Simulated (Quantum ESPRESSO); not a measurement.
Consider CaCoO3 (Pm-3m).

```cif
data_structure
_symmetry_space_group_name_H-M 'P 1'
_symmetry_Int_Tables_number 1
_cell_length_a 3.7635
_cell_length_b 3.7635
_cell_length_c 3.7635
_cell_angle_alpha 90.000
_cell_angle_beta 90.000
_cell_angle_gamma 90.000
_cell_volume 53.31
loop_
_atom_site_label
_atom_site_type_symbol
_atom_site_fract_x
_atom_site_fract_y
_atom_site_fract_z
_atom_site_occupancy
Co1 Co 0.00000 0.00000 0.00000 1
Ca2 Ca 0.50000 0.50000 0.50000 1
O3 O 0.00000 0.00000 0.50000 1
O4 O 0.00000 0.50000 0.00000 1
O5 O 0.50000 0.00000 0.00000 1
```

Absorber: atom 1, with 6 O at 1.88 Å (octahedral, site symmetry m-3m). Method: Quantum ESPRESSO XSpectra, PBEsol + U (Co 5 eV), excited-electron core hole (neutral cell), 10-atom cell with 5.3 Å between holes, 6×6×6 k points, dipole transitions, Lorentzian half width 0.67 eV up to 4 eV, rising linearly to 1.75 eV at 25 eV (not a setting of the program: the run's 0.4 eV curve was folded afterwards with a further Lorentzian).

What does the Co K edge look like?

Main maxima up to 30 eV above the zero (height): 16.4 eV (3.03) and 23.6 eV (2.70). A K edge sees empty p states. The first eV above the zero hold little dipole weight, as the lowest empty bands are of d character; the main edge, of 4p character, rises through 0.6 near 11 eV above the zero. The total-energy difference is 7728.69 eV. One term is added: -27.88 eV, since the hole is spin-paired here and a spin-polarised one costs that much less in the free atom (computed apart). The photon energy is then 7700.81 eV. The tabulated edge of the element is 7709 eV. The functional leaves an error in such absolute values: in the free atom PBEsol prices this hole 7.8 eV below PBE (computed apart), and PBE is itself good to a few eV.

The Co K spectrum (energy from the energy zero of the input (xe0, at the border of filled and empty states); intensity scaled to a mean of 1 over the first 20 eV; folded afterwards to Lorentzian half width 0.67 eV up to 4 eV, rising linearly to 1.75 eV at 25 eV; the points at xe0, where the cut of filled states can leave a spike, are interpolated):

```csv
E (eV),intensity
-2.0,0.06
-1.0,0.08
0.0,0.13
1.0,0.18
2.0,0.19
3.0,0.19
4.0,0.18
5.0,0.15
6.0,0.16
7.0,0.19
8.0,0.22
9.0,0.27
10.0,0.36
11.0,0.53
12.0,0.82
13.0,1.16
14.0,1.65
15.0,2.38
16.0,2.96
17.0,2.95
18.0,2.50
19.0,2.05
20.0,1.78
21.0,1.84
22.0,2.21
23.0,2.60
24.0,2.66
25.0,2.28
26.0,1.89
27.0,1.82
28.0,1.92
29.0,2.01
30.0,2.06
31.0,2.15
32.0,2.16
```

The unit cell's mesh shows no gap over 0.35 eV. That is right for a metallic compound; for a small-gap or correlated insulator it would be the fault of the functional or of the assumed magnetic order, and the hole would be screened too well. Quadrupole 1s→3d transitions, which feed the pre-edge, are not in the dipole spectrum. The spins start ferromagnetically in a simple order, which needn't be the measured one; gap and edge can depend on it. The holes are only 5.3 Å apart, so the shape is probably not converged with cell size; no larger cell was run here. Lifetime broadening is put in by hand, and intensities beyond about 20 eV depend on it and on the partial waves. The structure is a computed Materials Project entry and may be a hypothetical form.

Measured cost of the runs behind these results (CaCoO3, cutoff 51 Ry), all on 4 MPI ranks of Intel Xeon 6975P-C (Granite Rapids), shared host:

| program | run | level | atoms | k-mesh | core hole | wall time |
| --- | --- | --- | --- | --- | --- | --- |
| Quantum ESPRESSO's pw.x | SCF | PBEsol+U, spin-polarised | 5 | 7×7×7 | – | 43 s |
| Quantum ESPRESSO's pw.x | SCF | PBEsol+U, spin-polarised | 10 | 6×6×6 | XCH | 91 s |
| Quantum ESPRESSO's xspectra.x | absorption spectrum | PBEsol+U | 10 | 6×6×6 | XCH | 2.3 min |

Each time is that of one step. Some steps read the files of earlier runs, which need not all be listed here.

[Banner, clock and machine lines of the logs are left out without a mark of their own.]

[Logs are printed without paths, hosts, clocks, repeated set-up lines and the standing remarks that a program may print on its own settings, such as how far it seeks lower states.]

[Hosts, paths, dates, database ids (printed as entryN), source tags and the programs' standing remarks are cut or masked in the printed files.]

[Lists of maxima count a maximum above −3 eV only where it reaches 4 % of the highest in the window and stands out from its surroundings by 2 % of it (1.5 % where it reaches 55 %); shoulders and weaker maxima are passed over, and of the rest the first, up to two pre-edge ones and the few strongest are named.]

[This study's Quantum ESPRESSO runs used version 7.5.]
